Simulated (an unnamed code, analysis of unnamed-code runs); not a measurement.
## Reproducing a measured hyperfine coupling: V_K centre in CaF2

Subject: V_K centre in CaF2. Wanted: its hyperfine coupling, in one set-up (PBE0, 96-site cell, PBE lattice, 420 eV, k: the zone centre alone, relaxed with the hybrid). The model is a cell of 96 host atoms. The isotropic coupling follows from the spin density at the nucleus, the nuclear g-factor and the total spin. Exact exchange opens the gap, stiffens bonds and lessens the self-interaction error, at many times the cost.

What was measured. 19F of the F2- molecule, contact part, printed as 267 G: 748.3 MHz, by EPR (spin resonance) (quoted in “Geometry and charge distribution of H centres in the fluorite structure”, 1981, S Parker, K S Song, C R A Catlow and A M Stoneham, quoting earlier work (1974)). The runs below try to reproduce this.

Method: plane-wave PAW DFT, PBE0; relaxation of all atoms of a defect supercell, in the unnamed code.

In doubt: the hybrid run may have settled on a false gap or state (step 2), so the values of those runs are not to be relied on.

### 1. The starting structure

The cell holds 96 atoms: 32 Ca and 64 F. Cell: a = 11.021 Å, b = 11.021 Å, c = 11.021 Å, α = 90.0°, β = 90.0°, γ = 90.0°. It derives from CaF2 (space group Fm-3m). Nearest the centre at fractional (0.250, 0.375, 0.375): F6 at 0.99 Å, F12 at 0.99 Å, Ca16 at 1.95 Å, Ca27 at 1.95 Å, F33 at 3.08 Å, F31 at 3.08 Å, F22 at 3.08 Å, F20 at 3.08 Å. The cell carries charge +1.

The host's primitive cell comes from a first run (plane-wave PAW DFT, PBE; relaxation of the host's cell and atoms): vectors of 3.896, 3.896 and 3.896 Å. That is 13.94 Å³ an atom, 2.7 % over the diffraction cell's volume. The supercell is built on it.

### 2. Relaxation, charge +1

Every later number rests on the structure around the defect, so the atoms are relaxed at the host's lattice first.

Input file relax/input.yaml:

```yaml
relax:
  f_tol: 0.02
  max_steps: 80
  escape_saddle: false
crystal:
  lattice:
    - [11.02087041, 0.0, 0.0]
    - [0.0, 11.02087041, 0.0]
    - [0.0, 0.0, 11.02087041]
  atoms:
    - { symbol: Ca, position: [0.0, 0.0, 0.0] }
    - { symbol: Ca, position: [0.0, 0.25, 0.25] }
    - { symbol: Ca, position: [0.25, 0.0, 0.25] }
    - { symbol: Ca, position: [0.25, 0.25, 0.0] }
    - { symbol: F, position: [0.125, 0.125, 0.125] }
    - { symbol: F, position: [0.160432773, 0.375, 0.375] }
    - { symbol: F, position: [0.375, 0.125, 0.375] }
    - { symbol: F, position: [0.375, 0.375, 0.125] }
    - { symbol: F, position: [0.125, 0.125, 0.375] }
    - { symbol: F, position: [0.125, 0.375, 0.125] }
    - { symbol: F, position: [0.375, 0.125, 0.125] }
    - { symbol: F, position: [0.339567227, 0.375, 0.375] }
[... 1 atom line left out ...]
    - { symbol: Ca, position: [0.0, 0.25, 0.75] }
[... 1 atom line left out ...]
    - { symbol: Ca, position: [0.25, 0.25, 0.5] }
    - { symbol: F, position: [0.125, 0.125, 0.625] }
[... 2 atom lines left out ...]
    - { symbol: F, position: [0.375, 0.375, 0.625] }
[... 1 atom line left out ...]
    - { symbol: F, position: [0.125, 0.375, 0.625] }
    - { symbol: F, position: [0.375, 0.125, 0.625] }
[... 1 atom line left out ...]
    - { symbol: Ca, position: [0.0, 0.5, 0.0] }
    - { symbol: Ca, position: [0.0, 0.75, 0.25] }
    - { symbol: Ca, position: [0.25, 0.5, 0.25] }
[... 1 atom line left out ...]
    - { symbol: F, position: [0.125, 0.625, 0.125] }
[... 1 atom line left out ...]
    - { symbol: F, position: [0.375, 0.625, 0.375] }
[... 1 atom line left out ...]
    - { symbol: F, position: [0.125, 0.625, 0.375] }
[... 1 atom line left out ...]
    - { symbol: F, position: [0.375, 0.625, 0.125] }
[... 1 atom line left out ...]
    - { symbol: Ca, position: [0.0, 0.5, 0.5] }
[... 1 atom line left out ...]
    - { symbol: Ca, position: [0.25, 0.5, 0.75] }
    - { symbol: Ca, position: [0.25, 0.75, 0.5] }
    - { symbol: F, position: [0.125, 0.625, 0.625] }
[... 5 atom lines left out ...]
    - { symbol: F, position: [0.375, 0.625, 0.625] }
[... 2 atom lines left out ...]
    - { symbol: Ca, position: [0.5, 0.25, 0.25] }
[... 3 atom lines left out ...]
    - { symbol: F, position: [0.625, 0.375, 0.375] }
    - { symbol: F, position: [0.875, 0.125, 0.375] }
    - { symbol: F, position: [0.875, 0.375, 0.125] }
    - { symbol: F, position: [0.625, 0.125, 0.375] }
    - { symbol: F, position: [0.625, 0.375, 0.125] }
[... 1 atom line left out ...]
    - { symbol: F, position: [0.875, 0.375, 0.375] }
    - { symbol: Ca, position: [0.5, 0.0, 0.5] }
    - { symbol: Ca, position: [0.5, 0.25, 0.75] }
[... 5 atom lines left out ...]
    - { symbol: F, position: [0.875, 0.375, 0.625] }
[... 1 atom line left out ...]
    - { symbol: F, position: [0.625, 0.375, 0.625] }
[... 2 atom lines left out ...]
    - { symbol: Ca, position: [0.5, 0.5, 0.0] }
    - { symbol: Ca, position: [0.5, 0.75, 0.25] }
[... 4 atom lines left out ...]
    - { symbol: F, position: [0.875, 0.625, 0.375] }
[... 1 atom line left out ...]
    - { symbol: F, position: [0.625, 0.625, 0.375] }
[... 3 atom lines left out ...]
    - { symbol: Ca, position: [0.5, 0.5, 0.5] }
[... 10 atom lines left out ...]
    - { symbol: F, position: [0.875, 0.875, 0.875] }
total_charge: 1
basis:
  ecutwfc: 420
  xc_grid: 2
hamiltonian:
  xc: pbe0
kpoints:
  mp_grid: { grid: [1, 1, 1] }
magnetization:
  spin_polarized: true
  initial_magnetization: 1
  spin_locking: { lock_magnetization: hard }
scf:
  occupations: { method: fermi_dirac, width: 0.01 }
  max_iter: 120
output:
  forces: true
checkpoint:
  write: "../relax.run"
  compress: false
  write_wavefunctions: true
  write_every: 100000
```

The run is started by

```console
> dft run input.yaml --threads 4 --pin off --max-ram 14131MiB --backend cpu --events-out ev --progress --plain --runs-dir out
```

Numbers of over 12 decimals in the logs are rounded to 6 here.

Log:

```text
[... repeated set-up lines and file paths are left out, and long positions are rounded to six places ...]
Engine: dft, aarch64-unknown-linux-gnu
Pseudopotentials: kind: paw
Pseudopotential: Ca, paw, valence charge 10, recommended cutoff 420 eV (normal), Ca.paw
Pseudopotential: F, paw, valence charge 7, recommended cutoff 420 eV (normal), F.paw
Functional definition: PBE0
  parameter a = 0.25
  parameter kappa = 0.804
  parameter beta = 0.066725
  exchange = (1 - a)*pbe_x(kappa = kappa, mu = beta*pi^2/3) + a*exact_x
  correlation = pbe_c(beta = beta)
Crystal: 96 atoms, lattice volume = 1338.590 Å³
Basis set: ecut = 420 eV, 26145 PW (Γ), exchange–correlation on 150×150×150 points (8 copies of the dense FFT grid, shifted against one another)
Bands: 480, of which v1, the nominal top of the filled ones, is band 384 counted from 1 (383 counted from 0)
Symmetry: 8 space group operations
Space group: Cmmm (ITA 65), of the structure as read, at distance tolerance 1.1e-4 Å
Magnetic group: BNS 65.481 (UNI 579), of the structure as read, at distance tolerance 1.1e-4 Å
k-points: 1
Non-local potential: Ca, projectors of the file, l = 0: 3, l = 1: 2, l = 2: 2
Non-local potential: F, projectors of the file, l = 0: 2, l = 1: 2, l = 2: 1
PAW form: soft (Blöchl's): semilocal exchange-correlation on the pseudo side does not see the compensation charge
PAW frozen core: Ca, regenerated for the run's functional, and the local potential with it (the file was generated under x = pbe(κ = 0.804, μ = 0.219515), c = pbe(β = 0.066725))
PAW frozen core: F, regenerated for the run's functional, and the local potential with it (the file was generated under x = pbe(κ = 0.804, μ = 0.219515), c = pbe(β = 0.066725))
PAW one-centre angular grid: Ca, 110 points (default); XC on 64 Gauss nodes
PAW one-centre angular grid: F, 110 points (default); XC on 64 Gauss nodes
Initial density: superposition of atomic densities (chi_scale 0.1, normalization cell, long waves kept (reshape's long-wave potential 0.07 eV rms))
Starting moments: Σ|m| = 1 μB on 96 of 96 sites
Initial wavefunctions: pseudopotential atomic-orbital guess
Functional: x = pbe(κ = 0.804, μ = 0.219515), c = pbe(β = 0.066725), warm-up for x = 0.75 pbe(κ = 0.804, μ = 0.219515) + 0.25 exact, c = pbe(β = 0.066725)
iter 1 solved again at ethr=4.12e-2 eV; its pass at ethr=1.00e-1 eV (dr2=3.16e2 eV) is discarded
SCF iter   1: F=—  HF=-110172.336761 eV  |F-HF|=—  |Δ(HF+E_count)|=         —  Δρ=7.90e-2 (↑7.64e-2 ↓7.90e-2)  dr2=3.20e2  dr2_m=7.66e-1  M=1.000 μB ∫|m|=1.102 μB  β_m=0.30  ethr=4.12e-2  ⟨swp⟩=3.0  Hψ=5427  notcnv=0
preconditioner: auto → none  [insulator: Δε(μ)=0.789 eV  Ē_g=15.738 eV  σ=0.010 eV  W_gap=1.00  n_scr=364 (ndim 8)  ℏωp=26.9 eV  f_vac=0.000  D(μ)=0.00/eV (n_scr^D=0)]
iter 2 solved again at ethr=3.77e-3 eV; its pass at ethr=4.12e-2 eV (dr2=2.89e1 eV) is discarded
SCF iter   2: F=—  HF=-110083.577943 eV  |F-HF|=—  |Δ(HF+E_count)|=    8.88e1  Δρ=2.29e-2 (↑2.11e-2 ↓2.29e-2)  dr2=2.90e1  dr2_m=1.07e-1  M=1.000 μB ∫|m|=1.053 μB  β_m=0.31  ethr=3.77e-3  ⟨swp⟩=15.0  Hψ=5251  notcnv=0  defer=4
spin=Collinear: Kerker preconditioning applied to the charge; magnetization (m = ρ↑ − ρ↓) channel mixes plain (no charge-response kernel on spin).
SCF iter   3: F=—  HF=-110079.605906 eV  |F-HF|=—  |Δ(HF+E_count)|=    3.97e0  Δρ=1.51e-2 (↑1.42e-2 ↓1.51e-2)  dr2=1.67e1  dr2_m=4.31e-2  M=1.000 μB ∫|m|=1.064 μB  β_m=0.65  ethr=3.77e-3  ⟨swp⟩=8.0  Hψ=2060  notcnv=0
SCF iter   4: F=—  HF=-110075.305660 eV  |F-HF|=—  |Δ(HF+E_count)|=    4.30e0  Δρ=1.49e-2 (↑5.49e-3 ↓1.49e-2)  dr2=3.37e0  dr2_m=6.28e-1  M=1.000 μB ∫|m|=1.154 μB  β_m=0.81  ethr=2.18e-3  ⟨swp⟩=13.0  Hψ=2957  notcnv=0
SCF iter   5: F=—  HF=-110076.009312 eV  |F-HF|=—  |Δ(HF+E_count)|=   7.04e-1  Δρ=1.33e-2 (↑5.07e-3 ↓1.33e-2)  dr2=3.90e0  dr2_m=3.01e-1  M=1.000 μB ∫|m|=1.133 μB  β_m=0.66  ethr=4.39e-4  ⟨swp⟩=17.0  Hψ=2771  notcnv=0
SCF iter   6: F=—  HF=-110075.571950 eV  |F-HF|=—  |Δ(HF+E_count)|=   4.37e-1  Δρ=7.34e-3 (↑1.55e-3 ↓7.34e-3)  dr2=1.50e0  dr2_m=1.57e-1  M=1.000 μB ∫|m|=1.113 μB  β_m=0.80  ethr=4.39e-4  ⟨swp⟩=7.5  Hψ=1995  notcnv=0
SCF iter   7: F=—  HF=-110075.756313 eV  |F-HF|=—  |Δ(HF+E_count)|=   1.84e-1  Δρ=1.25e-2 (↑1.71e-3 ↓1.25e-2)  dr2=2.16e0  dr2_m=4.57e-1  M=1.000 μB ∫|m|=1.171 μB  β_m=0.63  ethr=1.96e-4  ⟨swp⟩=7.0  Hψ=2120  notcnv=0  defer=1
SCF iter   8: F=—  HF=-110075.737194 eV  |F-HF|=—  |Δ(HF+E_count)|=   1.91e-2  Δρ=5.10e-3 (↑8.97e-4 ↓5.10e-3)  dr2=7.48e-1  dr2_m=7.73e-2  M=1.000 μB ∫|m|=1.108 μB  β_m=0.60  ethr=1.96e-4  ⟨swp⟩=5.0  Hψ=1955  notcnv=0  defer=1
SCF iter   9: F=—  HF=-110075.765061 eV  |F-HF|=—  |Δ(HF+E_count)|=   2.79e-2  Δρ=3.76e-3 (↑7.59e-4 ↓3.76e-3)  dr2=4.13e-1  dr2_m=4.06e-2  M=1.000 μB ∫|m|=1.095 μB  β_m=0.33  ethr=9.75e-5  ⟨swp⟩=10.5  Hψ=2117  notcnv=0  defer=3
SCF iter  10: F=—  HF=-110075.780034 eV  |F-HF|=—  |Δ(HF+E_count)|=   1.50e-2  Δρ=1.37e-3 (↑3.75e-4 ↓1.37e-3)  dr2=2.77e-2  dr2_m=7.08e-3  M=1.000 μB ∫|m|=1.091 μB  β_m=0.66  ethr=5.39e-5  ⟨swp⟩=15.5  Hψ=2546  notcnv=0  defer=2
SCF iter  11: F=—  HF=-110075.786828 eV  |F-HF|=—  |Δ(HF+E_count)|=   6.79e-3  Δρ=4.42e-3 (↑2.70e-4 ↓4.42e-3)  dr2=4.08e-1  dr2_m=5.75e-2  M=1.000 μB ∫|m|=1.096 μB  β_m=0.66  ethr=3.61e-6  ⟨swp⟩=20.0  Hψ=3125  notcnv=4  defer=8
SCF iter  12: F=—  HF=-110075.784867 eV  |F-HF|=—  |Δ(HF+E_count)|=   1.96e-3  Δρ=3.59e-3 (↑1.65e-4 ↓3.59e-3)  dr2=2.52e-1  dr2_m=3.88e-2  M=1.000 μB ∫|m|=1.092 μB  β_m=0.35  ethr=3.61e-6  ⟨swp⟩=12.5  Hψ=2098  notcnv=2  defer=2
SCF iter  13: F=—  HF=-110075.781824 eV  |F-HF|=—  |Δ(HF+E_count)|=   3.04e-3  Δρ=3.61e-4 (↑1.23e-4 ↓3.61e-4)  dr2=5.43e-3  dr2_m=3.69e-4  M=1.000 μB ∫|m|=1.088 μB  β_m=0.55  ethr=3.61e-6  ⟨swp⟩=18.0  Hψ=2531  notcnv=1  defer=4
SCF iter  14: F=—  HF=-110075.782711 eV  |F-HF|=—  |Δ(HF+E_count)|=   8.87e-4  Δρ=2.52e-3 (↑9.60e-5 ↓2.52e-3)  dr2=1.15e-1  dr2_m=1.93e-2  M=1.000 μB ∫|m|=1.090 μB  β_m=0.66  ethr=7.08e-7  ⟨swp⟩=19.0  Hψ=2180  notcnv=1  defer=7  recentre
SCF iter  15: F=—  HF=-110075.781818 eV  |F-HF|=—  |Δ(HF+E_count)|=   8.93e-4  Δρ=8.40e-4 (↑5.87e-5 ↓8.40e-4)  dr2=1.43e-2  dr2_m=2.11e-3  M=1.000 μB ∫|m|=1.088 μB  β_m=0.54  ethr=7.08e-7  ⟨swp⟩=15.5  Hψ=1977  notcnv=2  defer=3
SCF iter  16: F=—  HF=-110075.781698 eV  |F-HF|=—  |Δ(HF+E_count)|=   1.20e-4  Δρ=6.38e-4 (↑3.18e-5 ↓6.38e-4)  dr2=6.95e-3  dr2_m=1.25e-3  M=1.000 μB ∫|m|=1.088 μB  β_m=0.47  ethr=7.08e-7  ⟨swp⟩=17.0  Hψ=2161  notcnv=1  defer=7
SCF iter  17: F=—  HF=-110075.781642 eV  |F-HF|=—  |Δ(HF+E_count)|=   5.61e-5  Δρ=8.79e-5 (↑2.51e-5 ↓8.79e-5)  dr2=2.67e-4  dr2_m=1.98e-5  M=1.000 μB ∫|m|=1.088 μB  β_m=0.46  ethr=7.08e-7  ⟨swp⟩=14.5  Hψ=1892  notcnv=2  defer=7
[...]
hybrid outer 1: dexx = +6.905e-1 eV, tail = 3.53e-2 eV
SCF iter   1: F=—  HF=-110108.638757 eV  |F-HF|=—  |Δ(HF+E_count)|=         —  Δρ=4.77e-4 (↑3.95e-4 ↓4.77e-4)  dr2=7.43e-3  dr2_m=2.64e-4  M=1.000 μB ∫|m|=1.130 μB  β_m=0.30  ethr=2.30e-5  ⟨swp⟩=7.0  Hψ=1943  notcnv=0
SCF iter   2: F=—  HF=-110108.636383 eV  |F-HF|=—  |Δ(HF+E_count)|=   2.37e-3  Δρ=3.03e-4 (↑2.38e-4 ↓3.03e-4)  dr2=2.40e-3  dr2_m=1.37e-4  M=1.000 μB ∫|m|=1.130 μB  β_m=0.49  ethr=9.66e-7  ⟨swp⟩=10.0  Hψ=2139  notcnv=0
iter 3 solved again at ethr=2.30e-8 eV; its pass at ethr=3.12e-7 eV (dr2=1.77e-4 eV) is discarded
SCF iter   3: F=—  HF=-110108.635978 eV  |F-HF|=—  |Δ(HF+E_count)|=   4.04e-4  Δρ=8.44e-5 (↑7.35e-5 ↓8.44e-5)  dr2=1.81e-4  dr2_m=1.06e-5  M=1.000 μB ∫|m|=1.130 μB  β_m=0.65  ethr=2.30e-8  ⟨swp⟩=2.0  Hψ=4369  notcnv=0
SCF iter   4: F=—  HF=-110108.635905 eV  |F-HF|=—  |Δ(HF+E_count)|=   7.37e-5  Δρ=3.01e-5 (↑2.43e-5 ↓3.01e-5)  dr2=2.05e-5  dr2_m=1.98e-6  M=1.000 μB ∫|m|=1.130 μB  β_m=0.65  ethr=2.30e-8  ⟨swp⟩=6.0  Hψ=2308  notcnv=0
SCF iter   5: F=—  HF=-110108.635900 eV  |F-HF|=—  |Δ(HF+E_count)|=   4.63e-6  Δρ=1.12e-5 (↑1.01e-5 ↓1.12e-5)  dr2=4.15e-6  dr2_m=1.91e-7  M=1.000 μB ∫|m|=1.130 μB  β_m=0.70  ethr=2.59e-9  ⟨swp⟩=6.5  Hψ=1814  notcnv=0  defer=1
SCF iter   6: F=—  HF=-110108.635898 eV  |F-HF|=—  |Δ(HF+E_count)|=   1.68e-6  Δρ=1.72e-6 (↑1.48e-6 ↓1.72e-6)  dr2=5.04e-8  dr2_m=1.07e-8  M=1.000 μB ∫|m|=1.130 μB  β_m=0.77  ethr=5.37e-10  ⟨swp⟩=5.0  Hψ=2070  notcnv=0
SCF iter   7: F=—  HF=-110108.635898 eV  |F-HF|=—  |Δ(HF+E_count)|=   2.21e-8  Δρ=7.88e-7 (↑7.88e-7 ↓7.86e-7)  dr2=1.96e-8  dr2_m=6.96e-10  M=1.000 μB ∫|m|=1.130 μB  β_m=0.66  ethr=6.48e-12  ⟨swp⟩=5.5  Hψ=2876  notcnv=0  defer=1
SCF iter   8: F=-110108.635898 eV  HF=-110108.635898 eV  |F-HF|=2.87e-9  |Δ(HF+E_count)|=   8.54e-9  Δρ=2.98e-7 (↑2.98e-7 ↓2.71e-7)  dr2=3.22e-9  dr2_m=1.42e-10  M=1.000 μB ∫|m|=1.130 μB  ethr=4.02e-12 (applied; sched 2.48e-12)  ⟨swp⟩=3.5  Hψ=1751  notcnv=0  defer=9
SCF 21 converged in 8 iterations: F = -110108.635898 eV  dr2 = 3.22e-9
  Residual-converged pass: ⟨swp⟩=2.5  Hψ=2338  notcnv=0  max |occ|·‖R‖ = 9.0e-7 eV (tolerance 9.3e-7 eV)  dr2=2.82e-9  dr2_m=1.46e-10  dr2_onsite=2.69e-10  max |Δocc| = 0.0e0
hybrid outer 2: dexx = +3.224e-4 eV, tail = 1.46e-6 eV, Δε = 3.68e-2 eV (about 3.04e-4 eV left of the loop's levels), ΔF = 5.44e-1 eV/Å (tail 2.27e-2)
SCF iter   1: F=—  HF=-110108.635899 eV  |F-HF|=—  |Δ(HF+E_count)|=         —  Δρ=1.10e-6 (↑1.10e-6 ↓1.06e-6)  dr2=1.82e-8  dr2_m=6.40e-10  M=1.000 μB ∫|m|=1.130 μB  β_m=0.30  ethr=2.47e-10  ⟨swp⟩=19.5  Hψ=3690  notcnv=0
SCF iter   2: F=-110108.635899 eV  HF=-110108.635899 eV  |F-HF|=5.40e-9  |Δ(HF+E_count)|=   6.68e-9  Δρ=8.58e-7 (↑8.58e-7 ↓8.20e-7)  dr2=1.05e-8  dr2_m=3.68e-10  M=1.000 μB ∫|m|=1.130 μB  ethr=4.05e-12 (applied; sched 2.24e-12)  ⟨swp⟩=5.5  Hψ=1906  notcnv=0  defer=1
SCF 22 converged in 2 iterations: F = -110108.635899 eV  dr2 = 1.05e-8
  Residual-converged pass: ⟨swp⟩=3.0  Hψ=1798  notcnv=0  max |occ|·‖R‖ = 9.1e-7 eV (tolerance 9.3e-7 eV)  dr2=1.08e-8  dr2_m=3.70e-10  dr2_onsite=1.14e-9  max |Δocc| = 0.0e0
hybrid outer 3: dexx = +1.148e-8 eV, tail = 2.40e-8 eV, Δε = 1.37e-4 eV (about 3.89e-5 eV left of the loop's levels), ΔF = 2.07e-3 eV/Å (tail 2.10e-3)
this state was not tested for a lower state beside it, because the functional holds exact exchange (a hybrid, or Hartree-Fock), whose exchange loop this test does not read (fock_operator); [...]
relax step   6: F+E_penalty+E_count = -110108.63589948 eV  Δ(F+E_penalty+E_count) = -7.068e-3 eV  max|allowed force component| = 1.536e-2 eV/Å  Δτ_max = 0.0183 Å  (12 SCF iters, accepted)
hybrid SCF converged: 3 outer / 12 inner (+0 warm-up), last move |dexx| = 1.15e-8 eV, tail = 2.40e-8 eV
Magnetization: 1.0000 μB (384.0000 up, 383.0000 down)
Absolute magnetization: 1.1330 μB (∫|ρ↑−ρ↓|, with the PAW one-centre terms)
Spin contamination: 0.0062 ħ² per cell (⟨S²⟩ above its minimum at these occupations)
Per-site moments (μB) at R_I (Å): [(-2.1870919319800897e-7, 0.978111), (4.027993691581282e-5, 0.948374), (3.6030236029879275e-6, 0.979288), [... 93 left out ...]
Free energy (F): -110108.635899 eV
Harris-Foulkes:  -110108.635899 eV  (|F-HF|=5.40e-9)
Internal energy: -110108.635899 eV  (E = F + TS)
E sigma→0 (E₀):  -110108.635899 eV
Fermi energy:    2.766817 (↑ 6.045283, ↓ 2.763325) eV
--- Per-component energies (eV) ---
  E_band       = -8200.965379
  E_kinetic    = 22279.302242
  E_local      = -58100.622369  (includes V_loc(G=0)·N_el)
  E_nonlocal   = 6626.767672
  E_hartree    = 20754.120894
  E_xc         = -7364.719604
  E_vxc        = -9321.144960  (∫ρ·V_xc dr)
  E_exx        = -2953.292979  (= α·E_x^exact, valence–valence)
  E_paw        = -39594.262394  (= ΣΔE_a)
  E_vpaw       = -5287.053588  (= ΣTr[D̂ρ^β])
  E_aug_tail   = 0.130363  (compensation charges beyond the density's cutoff)
  E_ewald      = -51749.578290
  E_core_change = -6.481438  (= ΣΔE_core)
  E_smearing   = -0.000000  (= −TS)
  E_closure    = 0.000004  (closes the sum)
  E_deformation_potential = 14.677890  (in the stress; not in F)
  Σ components = -110108.635899   (vs F -110108.635899, Δ=0.00e0)
--- Forces (eV/Å), atoms counted from 1 ---
  atom   1  Ca    -0.00905355     0.00128970     0.00128970
  atom   2  Ca    -0.00126038     0.00290473     0.00290473
  [... 3 atoms left out ...]
  atom   6  F     -0.00382724     0.00000000     0.00000000
  [... 2 atoms left out ...]
  atom   9  F      0.00438546     0.00593500    -0.00123060
  atom  10  F      0.00438546    -0.00123060     0.00593500
  [... 1 atom left out ...]
  atom  12  F      0.00382724     0.00000000     0.00000000
  [... 3 atoms left out ...]
  atom  16  Ca     0.00000000    -0.00086995     0.00086995
  [... 3 atoms left out ...]
  atom  20  F     -0.00438546     0.00123060    -0.00593500
  [... 1 atom left out ...]
  atom  22  F      0.00438546     0.00123060    -0.00593500
  [... 4 atoms left out ...]
  atom  27  Ca     0.00000000     0.00086995    -0.00086995
  [... 3 atoms left out ...]
  atom  31  F     -0.00438546    -0.00593500     0.00123060
  [... 1 atom left out ...]
  atom  33  F      0.00438546    -0.00593500     0.00123060
  [... 63 atoms left out ...]
  max |Σ_I F_I| component: 7.37e-18 eV/Å
--- Band table (eV) ---
  k-point 0 ↑: bands = ["-37.2484", "-37.2465", "-37.2443", "-37.2438", [... 428 left out ...] "13.8175", "13.8195", "13.8221", "13.8391"]
  k-point 0 ↓: bands = ["-37.2483", "-37.2464", "-37.2442", "-37.2438", [... 428 left out ...] "13.8194", "13.8218", "13.8316", "13.8391"]
  guard bands above this table: 44 of the run's 480 bands. The solve was not asked for them (output.publish_guard_bands: true or output.eigenvalues: true publishes all)
--- Relaxed structure (6 steps of the walk, 5 accepted, 0 SCFs on fresh bases) ---
  F+E_penalty+E_count = -110108.63589948 eV   max|allowed force component| = 1.536e-2 eV/Å
  atoms:
    - { symbol: Ca, position: [-0.000173, -0.001088, -0.001088] }
    - { symbol: Ca, position: [-0.004328, 0.243066, 0.243066] }
    [... 3 atoms left out ...]
    - { symbol: F, position: [0.162207, 0.375, 0.375] }
    [... 2 atoms left out ...]
    - { symbol: F, position: [0.123214, 0.128656, 0.378434] }
    - { symbol: F, position: [0.123214, 0.378434, 0.128656] }
    [... 1 atom left out ...]
    - { symbol: F, position: [0.337793, 0.375, 0.375] }
    [... 3 atoms left out ...]
    - { symbol: Ca, position: [0.250000, 0.234286, 0.515714] }
    [... 3 atoms left out ...]
    - { symbol: F, position: [0.376786, 0.371566, 0.621344] }
    [... 1 atom left out ...]
    - { symbol: F, position: [0.123214, 0.371566, 0.621344] }
    [... 4 atoms left out ...]
    - { symbol: Ca, position: [0.250000, 0.515714, 0.234286] }
    [... 3 atoms left out ...]
    - { symbol: F, position: [0.376786, 0.621344, 0.371566] }
    [... 1 atom left out ...]
    - { symbol: F, position: [0.123214, 0.621344, 0.371566] }
    [... 63 atoms left out ...]
```

Run time: 1.6 h. Hardware: 4 threads of Arm Neoverse V2, shared host; peak memory 6.6 GiB.

(Part 1 of 2 ends here.)

[Logs are printed without paths, hosts, clocks, repeated set-up lines and the standing remarks that a program may print on its own settings, such as how far it seeks lower states.]

[Hosts, paths, dates, database ids (printed as entryN), source tags and the programs' standing remarks are cut or masked in the printed files.]

[For some hosts the program warned that the k-mesh of the response run may be too coarse for force constants and the static dielectric constant; such warnings are not shown here.]
